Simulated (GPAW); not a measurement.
# Energy-loss spectra of SiC (Moissanite 3C) at finite momentum

What would EELS show for SiC (Moissanite 3C) at finite q?

Method: DFT, PBE, plane-wave PAW (GPAW data sets), scalar-relativistic, RPA, finite momentum transfer, in GPAW 26.7.0.

This is a report of a sequence of runs, with most program output left out.

## (1) Starting point

The structure is cubic, space group F-43m (No. 216). The conventional cell has a = 4.358 Å, b = 4.358 Å, c = 4.358 Å, α = 90.00°, β = 90.00°, γ = 90.00°. Si has 4 C at 1.89 Å nearest. Nearest to C lie 4 Si at 1.89 Å. Farther neighbours are not listed.

## (2) Ground state

The self-consistent density comes first; it also tells whether there is a gap, which decides the occupations and the need for a Drude term.

This step: DFT, PBE, plane-wave PAW (GPAW data sets), scalar-relativistic, ground state (GPAW 26.7.0).

Input file gs.py:

```python
from ase import Atoms
from ase.dft.bandgap import bandgap
from gpaw import GPAW, PW, FermiDirac

atoms = Atoms(['Si', 'C'],
              cell=[[0.000000000000, 2.179000000000, 2.179000000000],
                    [2.179000000000, 0.000000000000, 2.179000000000],
                    [2.179000000000, 2.179000000000, 0.000000000000]],
              scaled_positions=[[0.000000000000, 0.000000000000, 0.000000000000],
                                [0.750000000000, 0.750000000000, 0.750000000000]],
              pbc=[True, True, True])
atoms.calc = GPAW(mode=PW(500), xc='PBE', kpts={'size': (10, 10, 10), 'gamma': True},
                  occupations=FermiDirac(0.05), maxiter=150, txt='gs.txt')
print('energy (eV)', atoms.get_potential_energy())
print('Fermi level (eV)', atoms.calc.get_fermi_level())
print('valence electrons', atoms.calc.get_number_of_electrons())
print('gap (eV)', bandgap(atoms.calc, output=None)[0])
print('direct gap (eV)', bandgap(atoms.calc, direct=True, output=None)[0])
atoms.calc.write('gs.gpw')
```

Started as:

```bash
$ OMP_NUM_THREADS=1 python gs.py
```

Elapsed: 4.6 s, on 1 thread of Arm Neoverse V1, shared host; peak memory 0.12 GiB.

Read-outs, printed or worked out from the files:

| Item | Value |
| --- | --- |
| energy | -14.97 eV |
| Fermi energy | 8.944 eV |
| gap on the k-mesh | 1.350 eV |
| direct gap on the mesh | 4.542 eV |
| electrons | 8 |

There is a gap, 1.35 eV on this mesh (points off the mesh can give less).

## (3) Bands for the response

At the fixed density, many empty bands are solved on the mesh of the response, since the spectrum sums over them.

This step: DFT, PBE, plane-wave PAW (GPAW data sets), scalar-relativistic, bands at fixed density (GPAW 26.7.0).

Input file nscf.py:

```python
from ase.dft.bandgap import bandgap
from gpaw import GPAW, FermiDirac

calc = GPAW('gs.gpw').fixed_density(kpts={'size': (18, 18, 18), 'gamma': True}, nbands=30, convergence={'bands': 24},
                                    occupations=FermiDirac(0.001), txt='nscf.txt')
print('gap (eV)', bandgap(calc, output=None)[0])
print('direct gap (eV)', bandgap(calc, direct=True, output=None)[0])
print('top band over the Fermi level (eV)', min(calc.get_eigenvalues(kpt=k)[23] for k in range(len(calc.get_ibz_k_points()))) - calc.get_fermi_level())
calc.write('full.gpw', mode='all')
```

Started as:

```bash
$ OMP_NUM_THREADS=1 python nscf.py
```

Wall time 44 s (1 thread); peak memory 0.2 GiB.

## (4) Loss at finite momentum

The inverse dielectric function at finite momentum is what electrons and inelastic X-rays measure.

This step: DFT, PBE, plane-wave PAW (GPAW data sets), scalar-relativistic, RPA, finite momentum transfer (GPAW 26.7.0).

Input file eels.py:

```python
import numpy as np
from gpaw.response.df import DielectricFunction

df = DielectricFunction('full.gpw', frequencies={'type': 'nonlinear', 'domega0': 0.03, 'omega2': 8},
                        ecut=60,
                        eta=0.2,
                        nbands=24,
                        txt='df.txt')
for i, q_c in enumerate([[0.0555555556, 0.0000000000, 0.0000000000], [0.1111111111, 0.0000000000, 0.0000000000], [0.1666666667, 0.0000000000, 0.0000000000], [0.2222222222, 0.0000000000, 0.0000000000], [0.3333333333, 0.0000000000, 0.0000000000], [0.3888888889, 0.0000000000, 0.0000000000]]):
    df.get_eels_spectrum(xc='RPA', q_c=np.array(q_c), filename=f'eels_{i}.csv')
```

Started as:

```bash
$ OMP_NUM_THREADS=1 python eels.py
```

Elapsed: 63 s, on 1 thread; peak memory 0.21 GiB.

Read-outs, printed or worked out from the files:

```
centre of weight of the strongest loss peak in the window : 22.71 eV
```

The loss function −Im 1/ε(q,E) has structure finer than the step of the table below, so its rows give means over 2.5 eV, whole bins alone (the curve runs from 0 to 36 eV). Peaks (eV: height): q = 0.14 Å⁻¹ 21.75: 3.98; q = 0.28 Å⁻¹ 21.75: 3.52; q = 0.42 Å⁻¹ 24.97: 3.20; q = 0.55 Å⁻¹ 24.97: 3.32; q = 0.83 Å⁻¹ 25.29: 2.80.

The momentum lies along (-0.58, 0.58, 0.58). The loss function −Im 1/ε(q,E) by energy loss; means over each step:

```tsv
energy loss (eV)	q = 0.14 Å⁻¹	q = 0.28 Å⁻¹	q = 0.42 Å⁻¹	q = 0.55 Å⁻¹	q = 0.83 Å⁻¹	q = 0.97 Å⁻¹
2.5	0.00264	0.00253	0.00241	0.00235	0.00240	0.00232
5.0	0.0188	0.0174	0.0156	0.0140	0.0108	0.00964
7.5	0.0728	0.0687	0.0633	0.0554	0.0377	0.0327
10.0	0.122	0.117	0.107	0.0984	0.0919	0.0876
12.5	0.222	0.213	0.201	0.189	0.155	0.153
15.0	0.352	0.344	0.329	0.307	0.265	0.240
17.5	0.629	0.625	0.624	0.604	0.524	0.499
20.0	1.79	1.69	1.56	1.43	1.27	1.11
22.5	3.44	3.25	2.93	2.49	1.56	1.32
25.0	2.42	2.52	2.66	2.75	2.46	1.98
27.5	0.774	0.817	0.896	1.03	1.39	1.49
30.0	0.462	0.487	0.529	0.596	0.857	1.04
32.5	0.349	0.365	0.400	0.452	0.616	0.742
```

## (5) Loss with ALDA

ALDA on top of RPA lets exchange and correlation respond too.

This step: DFT, PBE, plane-wave PAW (GPAW data sets), scalar-relativistic, linear-response TDDFT with the ALDA kernel, finite momentum transfer (GPAW 26.7.0).

Edit eels.py of step 4 so:

```diff
@@ -9,2 +9,2 @@
 for i, q_c in enumerate([[0.0555555556, 0.0000000000, 0.0000000000], [0.1111111111, 0.0000000000, 0.0000000000], [0.1666666667, 0.0000000000, 0.0000000000], [0.2222222222, 0.0000000000, 0.0000000000], [0.3333333333, 0.0000000000, 0.0000000000], [0.3888888889, 0.0000000000, 0.0000000000]]):
-    df.get_eels_spectrum(xc='RPA', q_c=np.array(q_c), filename=f'eels_{i}.csv')
+    df.get_eels_spectrum(xc='ALDA', q_c=np.array(q_c), filename=f'eels_{i}.csv')
```

Started as:

```bash
$ OMP_NUM_THREADS=1 python eels.py
```

Elapsed: 65 s, on 1 thread; peak memory 0.3 GiB.

This step gave:

```
centre of weight of the strongest loss peak in the window : 22.69 eV
```

The momentum lies along (-0.58, 0.58, 0.58). The loss function −Im 1/ε(q,E) by energy loss; read off at these points:

```tsv
energy loss (eV)	q = 0.14 Å⁻¹	q = 0.28 Å⁻¹	q = 0.42 Å⁻¹	q = 0.55 Å⁻¹	q = 0.83 Å⁻¹	q = 0.97 Å⁻¹
0.0	0	0	0	0	0	0
1.0	9.3e-4	9.0e-4	8.7e-4	8.3e-4	7.4e-4	6.9e-4
2.0	0.00194	0.00188	0.00181	0.00173	0.00156	0.00148
3.0	0.00319	0.00308	0.00296	0.00287	0.00314	0.00325
4.0	0.00527	0.00498	0.00505	0.00638	0.00652	0.00597
5.0	0.0189	0.0164	0.0143	0.0128	0.0104	0.00910
6.0	0.0347	0.0328	0.0290	0.0252	0.0191	0.0160
7.0	0.0567	0.0577	0.0511	0.0427	0.0295	0.0260
8.0	0.0871	0.0830	0.0839	0.0709	0.0482	0.0433
9.0	0.0966	0.0908	0.0808	0.0829	0.0746	0.0678
10.0	0.122	0.107	0.103	0.0979	0.0996	0.0953
11.0	0.140	0.149	0.135	0.126	0.128	0.138
12.0	0.206	0.185	0.185	0.175	0.159	0.159
13.0	0.220	0.235	0.213	0.203	0.176	0.181
14.0	0.284	0.280	0.283	0.270	0.238	0.207
15.0	0.338	0.342	0.321	0.310	0.288	0.272
16.0	0.383	0.377	0.369	0.355	0.345	0.327
17.0	0.497	0.511	0.501	0.507	0.475	0.473
18.0	0.702	0.716	0.750	0.722	0.672	0.664
19.0	0.944	0.946	0.970	1.05	0.938	0.832
20.0	1.57	1.57	1.45	1.43	1.47	1.35
21.0	2.91	2.72	2.51	2.12	1.63	1.46
21.8	4.03	3.57	2.95	2.39	1.51	1.38
22.0	3.80	3.40	3.03	2.45	1.59	1.38
23.0	3.57	3.50	3.32	2.91	1.74	1.47
24.0	3.03	3.15	3.19	3.02	2.37	1.80
24.8	2.60	2.73	3.13	3.36	2.91	2.19
25.0	2.49	2.75	3.15	3.25	2.90	2.26
26.0	1.50	1.46	1.55	1.75	2.11	2.13
27.0	0.843	0.895	0.989	1.11	1.44	1.53
28.0	0.605	0.644	0.698	0.806	1.15	1.29
29.0	0.575	0.607	0.659	0.730	0.992	1.19
30.0	0.502	0.511	0.549	0.627	0.861	1.01
31.0	0.405	0.444	0.486	0.541	0.749	0.884
32.0	0.399	0.412	0.438	0.496	0.636	0.772
33.0	0.367	0.368	0.408	0.453	0.586	0.687
34.0	0.351	0.368	0.378	0.414	0.543	0.628
35.0	0.306	0.326	0.366	0.397	0.474	0.546
36.0	0.275	0.281	0.301	0.338	0.416	0.468
```

The centre of weight of the strongest loss peak stays at 22.7 eV, at about the same cost with the bands' step included (this step alone took 65 s, against 63 s).

The loss function −Im 1/ε(q,E) (q = 0.14 Å⁻¹) has its highest peak at 21.8 eV.

## (6) Results

```json
{
  "centre of weight of the strongest loss peak in the window (loss at finite momentum, q = 0.14 per Å)": "22.7 eV",
  "centre of weight of the strongest loss peak in the window (loss with ALDA, q = 0.14 per Å)": "22.7 eV"
}
```

In words: The centre of weight of the loss peak changes by under 1 % in “loss with ALDA”. At q = 0.14 Å⁻¹ the loss function has distinct maxima near 21.7 eV. Loss with ALDA: the centre of weight of the main loss peak, taken over the points above half height, moves from 22.7 eV at q = 0.14 Å⁻¹ to 24.6 eV at 0.97 Å⁻¹. Heights and fine structure depend on the k-mesh and the broadening typed. The window ends at 36 eV, and stronger loss can lie above it. Excitons are missing, and the PBE gap sets the onset of loss too low as a rule.

[Machine, clock and banner lines and Python warnings are left out of the logs.]

[Logs are printed without paths, hosts, clocks, repeated set-up lines and the standing remarks that a program may print on its own settings, such as how far it seeks lower states.]

[Hosts, paths, dates, database ids (printed as entryN), source tags and the programs' standing remarks are cut or masked in the printed files.]
